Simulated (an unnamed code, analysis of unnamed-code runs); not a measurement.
## The vacancy V_O (F centre) in SiO2 (P3_121) at charge 0

One charge state (0) of a vacancy in SiO2 (P3_121), run in a cell of 72 host atoms with 1 O taken out.

Program: the unnamed code. Level of theory: plane-wave PAW DFT, r2SCAN; relaxation and single points of a defect supercell. Results are calculated unless marked as measured.

### 1. Set-up

The cell holds 71 atoms: 24 Si and 47 O. Cell: a = 9.839 Å, b = 9.839 Å, c = 10.832 Å, α = 90.0°, β = 90.0°, γ = 120.0°. It derives from SiO2 (space group P3_121). Nearest the centre at fractional (0.293, 0.428, 0.559): Si12 at 1.61 Å, Si27 at 1.62 Å, O30 at 2.62 Å, O13 at 2.62 Å, O6 at 2.62 Å, O31 at 2.64 Å, O17 at 2.65 Å, O7 at 2.65 Å.

As a file:

```xyz
71
Lattice="9.8393 0.0000 0.0000 -4.9197 8.5211 0.0000 0.0000 0.0000 10.8322" Properties=species:S:1:pos:R:3 pbc="T T T"
Si    2.3069    0.0000    1.8054
Si   -1.1534    1.9978    3.6107
Si    1.3064    2.2628    0.0000
O     1.3703    1.1466    1.1673
O     3.2415    0.6135    2.9726
O     2.7676    2.5005    4.7780
O     0.3078    1.7601    4.2488
O    -1.0895    3.1140    2.4434
O     0.7817    3.6471    0.6381
Si    2.3069    0.0000    7.2214
Si   -1.1534    1.9978    9.0268
Si    1.3064    2.2628    5.4161
O     1.3703    1.1466    6.5834
O     3.2415    0.6135    8.3887
O     2.7676    2.5005   10.1941
O     0.3078    1.7601    9.6649
O    -1.0895    3.1140    7.8595
Si   -0.1530    4.2605    1.8054
Si   -3.6133    6.2583    3.6107
Si   -1.1534    6.5233    0.0000
O    -1.0895    5.4071    1.1673
O     0.7817    4.8740    2.9726
O     0.3078    6.7610    4.7780
O    -2.1520    6.0206    4.2488
O    -3.5493    7.3745    2.4434
O    -1.6782    7.9076    0.6381
Si   -0.1530    4.2605    7.2214
Si   -3.6133    6.2583    9.0268
Si   -1.1534    6.5233    5.4161
O    -1.0895    5.4071    6.5834
O     0.7817    4.8740    8.3887
O     0.3078    6.7610   10.1941
O    -2.1520    6.0206    9.6649
O    -3.5493    7.3745    7.8595
O    -1.6782    7.9076    6.0542
Si    7.2265    0.0000    1.8054
Si    3.7662    1.9978    3.6107
Si    6.2261    2.2628    0.0000
O     6.2900    1.1466    1.1673
O     8.1612    0.6135    2.9726
O     7.6873    2.5005    4.7780
O     5.2275    1.7601    4.2488
O     3.8302    3.1140    2.4434
O     5.7013    3.6471    0.6381
Si    7.2265    0.0000    7.2214
Si    3.7662    1.9978    9.0268
Si    6.2261    2.2628    5.4161
O     6.2900    1.1466    6.5834
O     8.1612    0.6135    8.3887
O     7.6873    2.5005   10.1941
O     5.2275    1.7601    9.6649
O     3.8302    3.1140    7.8595
O     5.7013    3.6471    6.0542
Si    4.7667    4.2605    1.8054
Si    1.3064    6.2583    3.6107
Si    3.7662    6.5233    0.0000
O     3.8302    5.4071    1.1673
O     5.7013    4.8740    2.9726
O     5.2275    6.7610    4.7780
O     2.7676    6.0206    4.2488
O     1.3703    7.3745    2.4434
O     3.2415    7.9076    0.6381
Si    4.7667    4.2605    7.2214
Si    1.3064    6.2583    9.0268
Si    3.7662    6.5233    5.4161
O     3.8302    5.4071    6.5834
O     5.7013    4.8740    8.3887
O     5.2275    6.7610   10.1941
O     2.7676    6.0206    9.6649
O     1.3703    7.3745    7.8595
O     3.2415    7.9076    6.0542
```

Screening for the image-charge correction: ε∞ = (2.48, 2.48, 2.52), ε0 = (4.62, 4.62, 4.84), from a response run on this crystal (DFPT, PBEsol) at that run's own cell.

The cell's shortest repeat is 9.8 Å.

### 2. Relaxation, r2SCAN

Each atom starts 0.05 Å or so off its site in a random direction. Forces are taken at the zone centre alone.

q0.relax_smeared/input.yaml

```yaml
crystal:
  lattice:
    - [4.91965392, 0.0, 0.0]
    - [-2.45982696, 4.26054527, 0.0]
    - [0.0, 0.0, 5.41608024]
  atoms:
    - { symbol: Si, position: [0.46890529, 0.0, 0.33333333] }
    - { symbol: Si, position: [0.0, 0.46890529, 0.66666667] }
    - { symbol: Si, position: [0.53109471, 0.53109471, 0.0] }
    - { symbol: O, position: [0.41310457, 0.26911932, 0.21551993] }
    - { symbol: O, position: [0.73088068, 0.14398524, 0.54885326] }
    - { symbol: O, position: [0.85601476, 0.58689543, 0.8821866] }
    - { symbol: O, position: [0.26911932, 0.41310457, 0.78448007] }
    - { symbol: O, position: [0.14398524, 0.73088068, 0.45114674] }
    - { symbol: O, position: [0.58689543, 0.85601476, 0.1178134] }
  supercell: [2, 2, 2]
  defects: [{ vacancy: 17 }]
basis:
  ecutwfc: 500
  xc_grid: 2
hamiltonian:
  xc: r2scan
kpoints:
  mp_grid: { grid: [1, 1, 1] }
scf:
  occupations: { method: fermi_dirac, width: 0.01 }
  max_iter: 60
output:
  forces: true
  charged_corrections: { epsilon: [2.48, 2.48, 2.52], static_epsilon: [4.62, 4.62, 4.84] }
relax:
  f_tol: 0.01
  max_steps: 80
  random_displacement: { amplitude: 0.05, seed: 7 }
checkpoint:
  write: "../q0.relax_smeared.run"
  compress: false
  write_wavefunctions: true
  write_every: 100000
```

Started as:

```sh
> dft run input.yaml --threads 4 --pin off --max-ram 7536MiB --backend cpu --events-out ev --progress --plain --runs-dir out
```

Numbers of over 12 decimals in the logs are rounded to 6 here.

What it wrote:

```text
[... repeated set-up lines and file paths are left out, and long positions are rounded to six places ...]
Engine: dft, aarch64-unknown-linux-gnu
Pseudopotentials: kind: paw
Pseudopotential: Si, paw, valence charge 4, recommended cutoff 500 eV (meta_gga), Si.paw
Pseudopotential: O, paw, valence charge 6, recommended cutoff 500 eV (meta_gga), O.paw
Functional definition: r2SCAN
  parameter k0 = 0.174
  parameter k1 = 0.065
  parameter a1 = 4.9479
  exchange = r2scan_x(k0 = k0, k1 = k1, a1 = a1)
  correlation = r2scan_c
Crystal: 71 atoms, lattice volume = 908.186 Å³
Basis set: ecut = 500 eV, 23025 PW (Γ), exchange–correlation on 144×144×160 points (8 copies of the dense FFT grid, shifted against one another)
Bands: 260, of which v1, the nominal top of the filled ones, is band 189 counted from 1 (188 counted from 0)
Symmetry: 1 space group operations
k-points: 1
Non-local potential: Si, projectors of the file, l = 0: 2, l = 1: 2, l = 2: 2
Non-local potential: O, projectors of the file, l = 0: 2, l = 1: 2, l = 2: 1
PAW form: soft (Blöchl's): semilocal exchange-correlation on the pseudo side does not see the compensation charge
PAW frozen core: Si, regenerated for the run's functional (the file was generated under x = pbe(κ = 0.804, μ = 0.219515), c = pbe(β = 0.066725))
PAW frozen core: O, regenerated for the run's functional (the file was generated under x = pbe(κ = 0.804, μ = 0.219515), c = pbe(β = 0.066725))
PAW one-centre angular grid: Si, 302 points (default); XC on 160 Gauss nodes
PAW one-centre angular grid: O, 302 points (default); XC on 160 Gauss nodes
Initial density: superposition of atomic densities (neutral atoms: chi_scale 0, normalization atom), corrected by the library's trained network
Initial wavefunctions: pseudopotential atomic-orbital guess
Functional: x = r2scan, c = r2scan; τ floored in thin density (d = 2e-4 eV/Å³)
SCF iter   1: F=—  HF=-42144.863391 eV  |F-HF|=—  |Δ(HF+E_count)|=         —  Δρ=7.06e-3  dr2=4.79e-1  dr2_τ=6.24e0  ethr=1.77e-3  ⟨swp⟩=7.0  Hψ=1350  notcnv=0  defer=11
preconditioner: auto → Resta (q_TF=auto, 2.357 Å⁻¹)  ε∞=2.8  [insulator: Δε(μ)=4.439 eV  Ē_g=17.965 eV  σ=0.010 eV  W_gap=1.00  n_scr=212 (ndim 8)  ℏωp=24.0 eV  f_vac=0.111  D(μ)=0.00/eV (n_scr^D=0)  ε∞_Penn≈2.8]
SCF iter   2: F=—  HF=-42146.823231 eV  |F-HF|=—  |Δ(HF+E_count)|=    1.96e0  Δρ=4.71e-3  dr2=1.52e-1  dr2_τ=9.67e-3  ethr=1.27e-4  ⟨swp⟩=3.0  Hψ=502  notcnv=0  defer=64
SCF iter   3: F=—  HF=-42146.797795 eV  |F-HF|=—  |Δ(HF+E_count)|=   2.54e-2  Δρ=7.38e-4  dr2=3.80e-3  dr2_τ=1.54e-3  ethr=4.01e-5  ⟨swp⟩=2.0  Hψ=345  notcnv=0  defer=64
SCF iter   4: F=—  HF=-42146.798018 eV  |F-HF|=—  |Δ(HF+E_count)|=   2.22e-4  Δρ=3.35e-4  dr2=6.43e-4  dr2_τ=8.78e-5  ethr=1.01e-6  ⟨swp⟩=2.0  Hψ=391  notcnv=0  defer=64
SCF iter   5: F=—  HF=-42146.799050 eV  |F-HF|=—  |Δ(HF+E_count)|=   1.03e-3  Δρ=9.45e-5  dr2=7.20e-5  dr2_τ=8.86e-6  ethr=1.70e-7  ⟨swp⟩=2.0  Hψ=431  notcnv=0  defer=64
SCF iter   6: F=—  HF=-42146.799073 eV  |F-HF|=—  |Δ(HF+E_count)|=   2.35e-5  Δρ=3.27e-5  dr2=1.16e-5  dr2_τ=4.82e-7  ethr=1.90e-8  ⟨swp⟩=2.0  Hψ=341  notcnv=0  defer=64
SCF iter   7: F=-42146.799077 eV  HF=-42146.799077 eV  |F-HF|=3.85e-7  |Δ(HF+E_count)|=   3.94e-6  Δρ=1.19e-5  dr2=1.09e-6  dr2_τ=1.30e-7  ethr=6.61e-10  ⟨swp⟩=4.0  Hψ=830  notcnv=0
SCF 1 converged in 7 iterations: F = -42146.799077 eV  dr2 = 1.09e-6
  greatest PAW one-centre occupation: 0.874 electrons in one spin orbital (limit 2), on the O atom at site 32 (counted from 0), in its partial waves of l = 0
relax step   1: F+E_penalty+E_count = -42146.79907693 eV  Δ(F+E_penalty+E_count) = +0.000e0 eV  max|allowed force component| = 3.652e0 eV/Å  Δτ_max = 0.0000 Å  (7 SCF iters, dr2 threshold 2.50e-6 eV, accepted)
[... the SCF cycles and remarks between the steps are left out from here to the last step ...]
relax step   2: F+E_penalty+E_count = -42149.16038571 eV  Δ(F+E_penalty+E_count) = -2.361e0 eV  max|allowed force component| = 2.035e0 eV/Å  Δτ_max = 0.1976 Å  (6 SCF iters, dr2 threshold 1.00e-4 eV, accepted)
relax step   3: F+E_penalty+E_count = -42150.38568522 eV  Δ(F+E_penalty+E_count) = -1.225e0 eV  max|allowed force component| = 7.146e-1 eV/Å  Δτ_max = 0.2000 Å  (6 SCF iters, dr2 threshold 1.00e-4 eV, accepted)
relax step   4: F+E_penalty+E_count = -42150.63792179 eV  Δ(F+E_penalty+E_count) = -2.522e-1 eV  max|allowed force component| = 1.477e-1 eV/Å  Δτ_max = 0.2000 Å  (6 SCF iters, dr2 threshold 6.30e-5 eV, accepted)
relax step   5: F+E_penalty+E_count = -42150.65248277 eV  Δ(F+E_penalty+E_count) = -1.456e-2 eV  max|allowed force component| = 7.412e-2 eV/Å  Δτ_max = 0.0457 Å  (8 SCF iters, dr2 threshold 1.36e-6 eV, accepted)
relax step   6: F+E_penalty+E_count = -42150.65365482 eV  Δ(F+E_penalty+E_count) = -1.172e-3 eV  max|allowed force component| = 4.235e-2 eV/Å  Δτ_max = 0.0144 Å  (7 SCF iters, dr2 threshold 3.43e-7 eV, accepted)
relax step   7: F+E_penalty+E_count = -42150.65381849 eV  Δ(F+E_penalty+E_count) = -1.637e-4 eV  max|allowed force component| = 8.991e-3 eV/Å  Δτ_max = 0.0050 Å  (5 SCF iters, dr2 threshold 4.52e-7 eV, accepted)
iter 1 solved again at ethr=1.01e-10 eV; its pass at ethr=3.10e-3 eV (dr2=3.83e-7 eV) is discarded
SCF iter   1: F=—  HF=-42150.653819 eV  |F-HF|=—  |Δ(HF+E_count)|=         —  Δρ=7.49e-6  dr2=3.84e-7  dr2_τ=6.37e-8  ethr=1.01e-10  ⟨swp⟩=1.0  Hψ=721  notcnv=0  defer=62
SCF iter   2: F=-42150.653819 eV  HF=-42150.653819 eV  |F-HF|=2.46e-9  |Δ(HF+E_count)|=   8.59e-8  Δρ=1.87e-6  dr2=3.74e-8  dr2_τ=8.58e-9  ethr=2.65e-11  ⟨swp⟩=3.0  Hψ=899  notcnv=0
SCF 8 converged in 2 iterations: F = -42150.653819 eV  dr2 = 3.74e-8
relax step   8: F+E_penalty+E_count = -42150.65381865 eV  Δ(F+E_penalty+E_count) = -1.662e-7 eV  max|allowed force component| = 9.014e-3 eV/Å  Δτ_max = 0.0000 Å  (2 SCF iters, accepted)
NSCF: frozen V_eff on 1 k-points
the band table was solved once a step of the walk had ended and its energy, with any forces and stress, was formed, with the checks that follow a solve (1280 applications of the Hamiltonian). They found nothing against the state; [...]
iter 1 solved again at ethr=9.91e-12 eV; its pass at ethr=3.10e-3 eV (dr2=3.75e-8 eV) is discarded
SCF iter   1: F=—  HF=-42150.653819 eV  |F-HF|=—  |Δ(HF+E_count)|=         —  Δρ=1.87e-6  dr2=3.74e-8  dr2_τ=8.59e-9  ethr=9.91e-12  ⟨swp⟩=1.0  Hψ=721  notcnv=0
SCF iter   2: F=-42150.653819 eV  HF=-42150.653819 eV  |F-HF|=2.56e-9  |Δ(HF+E_count)|=   1.37e-9  Δρ=1.01e-6  dr2=1.19e-8  dr2_τ=3.50e-10  ethr=9.89e-12  ⟨swp⟩=3.0  Hψ=598  notcnv=0
SCF 9 converged in 2 iterations: F = -42150.653819 eV  dr2 = 1.19e-8
NSCF: frozen V_eff on 1 k-points
the band table was solved once a step of the walk had ended and its energy, with any forces and stress, was formed, with the checks that follow a solve (886 applications of the Hamiltonian). They found nothing against the state; [...]
SCF converged after 2 iterations
Free energy (F): -42150.653819 eV
Harris-Foulkes:  -42150.653819 eV  (|F-HF|=2.56e-9)
Internal energy: -42150.653819 eV  (E = F + TS)
E sigma→0 (E₀):  -42150.653819 eV
Fermi energy:    5.586386 eV
--- Per-component energies (eV) ---
  E_band       = -1917.419680
  E_kinetic    = 9537.966794
  E_local      = -23442.070418  (includes V_loc(G=0)·N_el)
  E_nonlocal   = 2783.996610
  E_hartree    = 8463.987397
  E_xc         = -4727.564651
  E_vxc        = -6247.847065  (∫ρ·V_xc dr)
  E_paw        = -20043.133451  (= ΣΔE_a)
  E_vpaw       = -1869.339575  (= ΣTr[D̂ρ^β])
  E_aug_tail   = 0.049429  (compensation charges beyond the density's cutoff)
  E_vtau       = 391.849596  (kinetic-family band-sum trace: ∫τ·v_τ [+ j·A + Jᵃ·Aᵃ] dr)
  E_ewald      = -14720.549914
  E_core_change = -3.335615  (= ΣΔE_core)
  E_smearing   = -0.000000  (= −TS)
  E_closure    = -0.000000  (closes the sum)
  Σ components = -42150.653819   (vs F -42150.653819, Δ=0.00e0)
--- Forces (eV/Å), atoms counted from 1 ---
  atom   1  Si     0.00046397     0.00070250    -0.00180294
  atom   2  Si    -0.00404433    -0.00080826    -0.00385787
  [... 3 atoms left out ...]
  atom   6  O     -0.00254505     0.00310640     0.00445966
  atom   7  O      0.00245473     0.00382417     0.00658168
  [... 4 atoms left out ...]
  atom  12  Si    -0.00021536    -0.00552403    -0.00094966
  atom  13  O     -0.00445674     0.00904598    -0.00238826
  [... 3 atoms left out ...]
  atom  17  O      0.00372184    -0.00086294    -0.00634285
  [... 4 atoms left out ...]
  atom  22  O      0.00083253    -0.00039636     0.00193419
  atom  23  O     -0.00153518    -0.00104503     0.00281476
  [... 3 atoms left out ...]
  atom  27  Si    -0.00197599     0.00167205     0.00391315
  [... 2 atoms left out ...]
  atom  30  O      0.00424352    -0.00595299     0.00034251
  atom  31  O     -0.00042087    -0.00448098    -0.00534425
  [... 40 atoms left out ...]
  max |Σ_I F_I| component: 1.91e-3 eV/Å
--- Band table (eV) ---
  k-point 0: bands = ["-18.3653", "-17.9412", "-17.9222", "-17.8883", [... 252 left out ...] "14.6684", "14.7548", "14.8287", "14.8607"]
--- Relaxed structure (8 steps of the walk, 8 accepted, 0 SCFs on fresh bases) ---
  F+E_penalty+E_count = -42150.65381865 eV   max|allowed force component| = 9.014e-3 eV/Å
  atoms:
    - { symbol: Si, position: [0.234232, -0.003138, 0.168200] }
    - { symbol: Si, position: [-0.002314, 0.238425, 0.337031] }
    [... 3 atoms left out ...]
    - { symbol: O, position: [0.424500, 0.318528, 0.441821] }
    - { symbol: O, position: [0.129517, 0.221174, 0.411342] }
    [... 4 atoms left out ...]
    - { symbol: Si, position: [0.265165, 0.279855, 0.516966] }
    - { symbol: O, position: [0.218724, 0.129462, 0.605200] }
    [... 3 atoms left out ...]
    - { symbol: O, position: [0.078538, 0.357776, 0.718727] }
    [... 4 atoms left out ...]
    - { symbol: O, position: [0.371147, 0.577352, 0.273382] }
    - { symbol: O, position: [0.434648, 0.809579, 0.429156] }
    [... 3 atoms left out ...]
    - { symbol: Si, position: [0.246281, 0.468952, 0.650542] }
    [... 2 atoms left out ...]
    - { symbol: O, position: [0.225296, 0.600804, 0.577438] }
    - { symbol: O, position: [0.377133, 0.558256, 0.759060] }
    [... 40 atoms left out ...]
```

Wall time 77 s (4 threads of Arm Neoverse V1, shared host); peak memory 1.3 GiB.

Relaxation path:

```
step  energy less that of the first step (eV)  largest force component (eV/Å)
   1                                   0.0000                          3.6524
   2                                  -2.3613                          2.0351
   3                                  -3.5866                          0.7146
   4                                  -3.8388                          0.1477
   5                                  -3.8534                          0.0741
   6                                  -3.8546                          0.0423
   7                                  -3.8547                          0.0090
   8                                  -3.8547                          0.0090
```

The atoms that moved most (Å, from the sites as typed, ahead of the random displacement, the mean shift of all atoms taken out):

```csv
atom,dx,dy,dz,length
O30,0.348,-0.284,-0.328,0.556
Si27,0.267,-0.261,-0.174,0.412
O35,0.043,-0.251,0.165,0.304
O7,-0.124,0.128,0.207,0.274
O6,-0.160,0.217,0.008,0.270
O31,0.180,-0.113,-0.166,0.270
Si12,-0.077,0.126,0.184,0.236
O42,-0.200,0.024,0.118,0.233
```

The largest force component ends at 0.0090 eV/Å, within the tolerance of 0.01 eV/Å. The energy fell by 3.85 eV, counted from the randomly displaced start.

The atoms nearest to the centre after the run:

| atom | distance (Å) |
| --- | --- |
| Si27 | 1.245 |
| Si12 | 1.415 |
| O30 | 2.126 |
| O6 | 2.413 |
| O31 | 2.442 |
| O7 | 2.453 |
| O17 | 2.547 |
| O13 | 2.695 |

Among the atoms that came to bonding distance: Si12–Si27 2.44 Å (from 3.06).

(Continued in part 2 of 2.)

[Logs are printed without paths, hosts, clocks, repeated set-up lines and the standing remarks that a program may print on its own settings, such as how far it seeks lower states.]

[Hosts, paths, dates, database ids (printed as entryN), source tags and the programs' standing remarks are cut or masked in the printed files.]

[A defect's name tells the site on which it was built; relaxed atoms can leave that site.]

[For some hosts the program warned that the k-mesh of the response run may be too coarse for force constants and the static dielectric constant; such warnings are not shown here.]
